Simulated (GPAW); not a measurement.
# NiI2: which magnetic order is lowest, part 2 of 2

Wanted: the moments of NiI2 and the energy of each order that was tried.

GPAW 26.7.0; PBE with U = 6 eV on Ni d; plane waves with GPAW's PAW setups, scalar-relativistic.

So far. Step 2 (Start 1: ferro +): After 18 cycles the largest moment stands at 1.66 μB.

The database entry behind the starting cell differs from later determinations by our own check (an axis about 0.9 % short against later determinations), so it need not match the best structure at ambient conditions.

## Step 3: Run 2 (antiferro q=(0,0,1/2) +-)

Another pattern of signs weighs the neighbour shells otherwise.

This order needs a doubled cell of 6 atoms. Its mesh is chosen so that both cells sample the same points.

order2.py reads:

```python
import json
import numpy as np
from ase import Atoms
from ase.parallel import paropen, parprint
from gpaw import GPAW

atoms = Atoms(['Ni', 'Ni', 'I', 'I', 'I', 'I'],
    cell=[[1.946, 1.12352362, 6.54466667],
         [-1.946, 1.12352362, 6.54466667],
         [0.0, -4.4940945, 13.08933333]],
    scaled_positions=[[0.0, 0.0, 0.0],
         [0.0, 0.0, 0.5],
         [0.25, 0.25, 0.125],
         [0.25, 0.25, 0.625],
         [0.75, 0.75, 0.375],
         [0.75, 0.75, 0.875]],
    pbc=True,
    magmoms=[2.0, -2.0, 0.0, 0.0, 0.0, 0.0])
atoms.calc = GPAW(mode={'name': 'pw', 'ecut': 550},
    xc='PBE',
    kpts={'size': (10, 10, 5), 'gamma': True},
    occupations={'name': 'fermi-dirac', 'width': 0.1},
    convergence={'density': 1e-05, 'energy': 1e-05},
    maxiter=200,
    setups={'Ni': ':d,6.0'},
    symmetry={'tolerance': 1e-4},
    txt='order2.txt')
e = atoms.get_potential_energy(force_consistent=True)
res = {'free_energy': e, 'energy_sigma0': atoms.get_potential_energy(), 'fermi_energy': atoms.calc.get_fermi_level()}
res['moments'] = atoms.get_magnetic_moments().tolist()
res['total'] = atoms.get_magnetic_moment()
parprint('site moments (muB):', np.round(res['moments'], 3))
parprint(f"total moment: {res['total']:.3f} muB")
parprint(f'free energy: {e:.6f} eV')
atoms.calc.write('order2.gpw')
with paropen('results.json', 'w') as f:
    json.dump(res, f)
```

Launch:

```sh
OMP_NUM_THREADS=1 mpirun -n 4 gpaw python order2.py > order2.log
```

The program printed:

```text
UserWarning: The angles between your unit-cell vectors are 32.7, 32.7 and 32.7 degrees.  Results may be wrong!  Please Niggli-reduce your unit-cell so that the angles are closer to 90 degrees:

  from ase.build import niggli_reduce
  niggli_reduce(atoms)

UserWarning: The angles between your unit-cell vectors are 32.7, 32.7 and 32.7 degrees.  Results may be wrong!  Please Niggli-reduce your unit-cell so that the angles are closer to 90 degrees:

  from ase.build import niggli_reduce
  niggli_reduce(atoms)

UserWarning: The angles between your unit-cell vectors are 32.7, 32.7 and 32.7 degrees.  Results may be wrong!  Please Niggli-reduce your unit-cell so that the angles are closer to 90 degrees:

  from ase.build import niggli_reduce
  niggli_reduce(atoms)

UserWarning: The angles between your unit-cell vectors are 32.7, 32.7 and 32.7 degrees.  Results may be wrong!  Please Niggli-reduce your unit-cell so that the angles are closer to 90 degrees:

  from ase.build import niggli_reduce
  niggli_reduce(atoms)

site moments (muB): [ 1.66  -1.66   0.031 -0.031 -0.031  0.031]
total moment: 0.000 muB
free energy: -18.045910 eV

--- order2.txt ---
Input parameters:
  mode=PW(ecut=550),
  convergence={'density': 1e-05, 'energy': 1e-05},
  kpts=MonkhorstPack(size=(10, 10, 5), gamma=True),
  maxiter=200,
  occupations=Occupations(name='fermi-dirac', width=0.1),
  setups={'Ni': ':d,6.0'},
  symmetry=Symmetry(tolerance=0.0001),
  xc=XC(name='PBE')

Diagonalizing LCAO Hamiltonian
Converting LCAO to pw mode

       I

         I

       I

       Ni
         I

         Ni

Atoms  # Å, Bohr magnetons
|   | symbol |        x |         y |         z |    initial magnetic moments |
|---|--------|----------|-----------|-----------|-----------------------------|
| 0 |     Ni | 0.000000 |  0.000000 |  0.000000 | ( 0.0000,  0.0000,  2.0000) |
| 1 |     Ni | 0.000000 | -2.247047 |  6.544667 | ( 0.0000,  0.0000, -2.0000) |
| 2 |      I | 0.000000 | -0.000000 |  4.908500 | ( 0.0000,  0.0000,  0.0000) |
| 3 |      I | 0.000000 | -2.247047 | 11.453167 | ( 0.0000,  0.0000,  0.0000) |
| 4 |      I | 0.000000 | -0.000000 | 14.725500 | ( 0.0000,  0.0000,  0.0000) |
| 5 |      I | 0.000000 | -2.247047 | 21.270167 | ( 0.0000,  0.0000,  0.0000) |

Unit cell  # Å
| periodic |         x |         y |         z |   lengths |    angles |
|----------|-----------|-----------|-----------|-----------|-----------|
|      yes |  1.946000 |  1.123524 |  6.544667 |  6.919674 | 32.666915 |
|      yes | -1.946000 |  1.123524 |  6.544667 |  6.919674 | 32.666915 |
|      yes |  0.000000 | -4.494095 | 13.089333 | 13.839347 | 32.666915 |

Number of symmetries: 4

BZ-sampling:
  Number of BZ points: 500
  Number of IBZ points: 141

  Monkhorst-Pack size: [10, 10, 5]
  Monkhorst-Pack shift: [0.05, 0.05, 0.0]

Plane wave coefficients: 5058
Cutoff: 550.0 eV

Spin-components: 2 (collinear spins)
Bands:           40
Projectors:      32
Spin-degeneracy: 1
Datatype:        complex128

Parallelization:
  kpt:    4
  domain: 1
  band:   1

Density:
  Valence electrons: 60.0
  Components: 2
  Grid points: [40 40 75]
  Charge: 0.0  # |e|

Potential:
  Grid points: [40 40 75]

[... setups left out ...]
Reference energy: -856899.179560  # eV

eigensolver:
  PPCG
  Converge bands: occupied
  niter=2

density mixing:
  MSR1-Mixer
  Pratt-step length: 0.05
  Maximum mixing coefficient: 0.75
  Old densities: 10
  SVD Regularization: 0.005
  Good broyden scale: 1.0
  Trust region scale: 1.0
  Backstep threshold: 4.0
  History deletion threshold: 6.0
  Fourier metric: weight=20.0, sigma=0.015

occupation numbers:
  Fermi-Dirac:
    width: 0.1000  # eV

poisson solver:
  ecut: 4400.0  # eV

xc functional:
  name: PBE with 2 nearest neighbor stencil

convergence criteria:
- Maximum integral of absolute [dens]ity change: 1e-05 electrons / valence electron
- Maximum [total energy] change in last 3 cyles: 1e-05 eV / valence electron
- Maximum integral of absolute [eigenst]ate change: 4e-08 eV^2 / valence electron
maximum number of iterations: 200

SCF iterations
|iter     |      energy | eigst |  dens |  magmom |
|---------|-------------|-------|-------|---------|
|iter:   1|       0s |  -17.873209 | +0.15 |       |  +0.0000|
|iter:   2|      93s |  -14.751521 | -1.34 | -0.81 |  +0.0000|
|iter:   3|     196s |  -14.683535 | -1.29 | -0.96 |  +0.0000|
|iter:   4|     295s |  -15.344631 | -1.67 | -1.37 |  +0.0000|
|iter:   5|     392s |  -17.229784 | -1.34 | -1.49 |  +0.0000|
|iter:   6|     485s |  -18.007918 | -1.45 | -1.88 |  -0.0000|
|iter:   7|     581s |  -18.025461 | -3.05 | -1.85 |  +0.0000|
|iter:   8|     679s |  -18.045162 | -2.84 | -2.05 |  -0.0000|
|iter:   9|     776s |  -18.044937 | -3.35 | -2.32 |  +0.0000|
|iter:  10|     876s |  -18.045556 | -3.58 | -2.70 |  -0.0000|
|iter:  11|     976s |  -18.045739 | -4.87 | -2.92 |  +0.0000|
|iter:  12|    1058s |  -18.045698c| -5.54 | -3.11 |  -0.0000|
|iter:  13|    1135s |  -18.045743c| -5.21 | -3.26 |  -0.0000|
|iter:  14|    1225s |  -18.045769c| -6.30 | -4.09 |  -0.0000|
|iter:  15|    1329s |  -18.045813c| -5.88 | -4.32 |  +0.0000|
|iter:  16|    1424s |  -18.045838c| -6.19 | -4.16 |  +0.0000|
|iter:  17|    1513s |  -18.045849c| -6.77 | -4.40 |  +0.0000|
|iter:  18|    1610s |  -18.045864c| -6.51 | -4.75 |  -0.0000|
|iter:  19|    1710s |  -18.045879c| -6.36 | -4.74 |  -0.0000|
|iter:  20|    1810s |  -18.045887c| -6.09 | -4.72 |  -0.0000|
|iter:  21|    1899s |  -18.045887c| -6.98 | -4.95 |  +0.0000|
|iter:  22|    1943s |  -18.045887c| -8.39c| -5.54c|  +0.0000|

Converged in 22 steps
Energy contributions relative to reference atoms: (reference = -856899.179560)

Energy contributions:
  Kinetic:          72.237643
  Coulomb:         -60.576105
  Zero:              0.015045
  External:          0.000000
  Xc:              -29.722447
  Entropy:          -0.000046
  Spinorbit:         0.000000
  ----------------------------
  Free energy:     -18.045910
  Extrapolated:    -18.045887

dipole moment: (-0.000000, -0.000041, -79.117368)  # |e|*Ang

Total magnetic moment: (0.000000, 0.000000, 0.000000)

Local magnetic moments
|        x |        y |         z |
|----------|----------|-----------|
| 0.000000 | 0.000000 |  1.660148 |  # Ni   0
| 0.000000 | 0.000000 | -1.660148 |  # Ni   1
| 0.000000 | 0.000000 |  0.030726 |  # I    2
| 0.000000 | 0.000000 | -0.030726 |  # I    3
| 0.000000 | 0.000000 | -0.030726 |  # I    4
| 0.000000 | 0.000000 |  0.030726 |  # I    5

Fermi level: 5.455
Eigenvalues  # (at kpt = [0.000, 0.000, 0.000])
| band index |      eig [eV] | occ [0-1] |      eig [eV] | occ [0-1] |
|------------|---------------|-----------|---------------|-----------|
|          0 |       -60.564 |     1.000 |       -60.564 |     1.000 |
|        ... |               |           |               |           |
|         22 |         2.530 |     1.000 |         2.530 |     1.000 |
|         23 |         2.992 |     1.000 |         2.992 |     1.000 |
|         24 |         3.150 |     1.000 |         3.150 |     1.000 |
|         25 |         4.028 |     1.000 |         4.028 |     1.000 |
|         26 |         4.196 |     1.000 |         4.196 |     1.000 |
|         27 |         4.253 |     1.000 |         4.253 |     1.000 |
|         28 |         4.419 |     1.000 |         4.419 |     1.000 |
|         29 |         4.420 |     1.000 |         4.420 |     1.000 |
|         30 |         6.800 |     0.000 |         6.800 |     0.000 |
|         31 |         6.813 |     0.000 |         6.813 |     0.000 |
|         32 |         8.010 |     0.000 |         8.010 |     0.000 |
|         33 |         8.383 |     0.000 |         8.383 |     0.000 |
|         34 |         9.379 |     0.000 |         9.379 |     0.000 |
|         35 |         9.562 |     0.000 |         9.562 |     0.000 |
|         36 |        11.173 |     0.000 |        11.173 |     0.000 |
|         37 |        11.174 |     0.000 |        11.174 |     0.000 |
|        ... |               |           |               |           |
|         39 |        12.583 |     0.000 |        12.583 |     0.000 |

Gap: 1.986 eV
Transition (v -> c):
  (s=1, k=140, n=29, [0.50, 0.50, 0.40]) -> (s=1, k=117, n=30, [0.50, 0.00, 0.40])
Direct/indirect transitions are different
Direct gap: 2.116 eV
Transition at: (s=1, k=101, n=29, [0.40, 0.20, -0.20])
```

Elapsed: 35 min, on 4 MPI ranks of Intel Xeon at 2.70GHz, shared host; peak memory 2.9 GiB; 2.3 h of CPU time.

Spin moment in the augmentation sphere by atom:

| atom | spin moment in the augmentation sphere (μB) |
| --- | --- |
| Ni1 | 1.66 |
| Ni2 | -1.66 |
| I3 | 0.03 |
| I4 | -0.03 |
| I5 | -0.03 |
| I6 | 0.03 |

Numbers from this step:

```yaml
magnetization: 0 μB
final_state: antiferromagnetic
```

It lies 0.870 meV a seeded atom over the first start, and its largest moment is 1.66 μB against 1.66 μB.

## Step 4: Start 3: no spin polarisation

A run without seeds gives the energy of the state without moments.

nospin.py reads:

```python
import json
import numpy as np
from ase import Atoms
from ase.parallel import paropen, parprint
from gpaw import GPAW

atoms = Atoms(['Ni', 'I', 'I'],
    cell=[[1.946, 1.12352362, 6.54466667],
         [-1.946, 1.12352362, 6.54466667],
         [0.0, -2.24704725, 6.54466667]],
    scaled_positions=[[0.0, 0.0, 0.0],
         [0.25, 0.25, 0.25],
         [0.75, 0.75, 0.75]],
    pbc=True)
atoms.calc = GPAW(mode={'name': 'pw', 'ecut': 550},
    xc='PBE',
    kpts={'size': (10, 10, 10), 'gamma': True},
    occupations={'name': 'fermi-dirac', 'width': 0.1},
    convergence={'density': 1e-05, 'energy': 1e-05},
    maxiter=200,
    setups={'Ni': ':d,6.0'},
    symmetry={'tolerance': 1e-4},
    txt='nospin.txt')
e = atoms.get_potential_energy(force_consistent=True)
res = {'free_energy': e, 'energy_sigma0': atoms.get_potential_energy(), 'fermi_energy': atoms.calc.get_fermi_level()}
parprint(f'free energy: {e:.6f} eV')
atoms.calc.write('nospin.gpw')
with paropen('results.json', 'w') as f:
    json.dump(res, f)
```

Launch:

```sh
OMP_NUM_THREADS=1 mpirun -n 4 gpaw python nospin.py > nospin.log
```

The program printed:

```text
UserWarning: The angles between your unit-cell vectors are 32.7, 32.7 and 32.7 degrees.  Results may be wrong!  Please Niggli-reduce your unit-cell so that the angles are closer to 90 degrees:

  from ase.build import niggli_reduce
  niggli_reduce(atoms)

[...]
|          0 |       -56.706 |     2.000 |
|        ... |               |           |
|          6 |         1.944 |     2.000 |
|          7 |         1.944 |     2.000 |
|          8 |         2.350 |     2.000 |
|          9 |         2.565 |     2.000 |
[...]
|         16 |         8.534 |     0.000 |
|         17 |         9.435 |     0.000 |
|         18 |        11.456 |     0.000 |
|         19 |        11.456 |     0.000 |

No gap
No difference between direct/indirect transitions

[key lines of the parts left out:]
Free energy:      -7.060436
Converged in 14 steps
dipole moment: (-0.000000, 0.000000, -38.363937)  # |e|*Ang
Fermi level: 4.977
```

Elapsed: 2 min, on 4 MPI ranks; peak memory 1.1 GiB.

Numbers from this step:

```
final state : non-magnetic (no spin polarisation)
```

It lies 1963 meV a seeded atom over the first start.

## Step 5: Energies of the orders

These are free energies at a smearing of 0.1 eV, so its entropy term is in the differences. They are divided by the number of seeded atoms, so that cells of unlike size compare. Wavevectors q in the names are fractions of the reciprocal vectors of the first run's cell.

Orders:

```csv
start,final state,typed order kept,energy over the lowest (meV a seeded atom),largest site moment (μB),net moment (μB a primitive cell),mesh matched,CPU time (s)
ferro +,ferromagnetic,yes,0,1.66,2,yes,1089
"antiferro q=(0,0,1/2) +-",antiferromagnetic,yes,0.8698,1.66,0,yes,8288
no spin polarisation,non-magnetic,-,1963,0,0,yes,486.5
```

## Step 6: Results

```yaml
lowest_state_found: ferromagnetic (typed ferro +)
largest_site_moment: 1.66 μB
next_state: antiferromagnetic, 0.870 meV a seeded atom higher
run_without_spin_seeds_over_the_lowest: 1963 meV a seeded atom
```

In words: The lowest state found is ferromagnetic, reached from the start ferro +, with moments up to 1.66 μB. The two lowest states lie so close that the mesh, the functional or spin–orbit coupling could swap them. Under a U a spinless open shell is left with part-filled orbitals, which the U penalises, so its energy is no clean measure of what the moments gain. This is the lowest of 3 finished starts, no proof of the ground state.

[Logs and program files are shortened in this print: banners, set-up blocks, solver, clock and traceback lines can be left out without a mark of their own.]

[Logs are printed without paths, hosts, clocks, repeated set-up lines and the standing remarks that a program may print on its own settings, such as how far it seeks lower states.]

[Hosts, paths, dates, database ids (printed as entryN), source tags and the programs' standing remarks are cut or masked in the printed files.]

[Where a cell is said to come from a database of computed structures, the database is the Materials Project.]
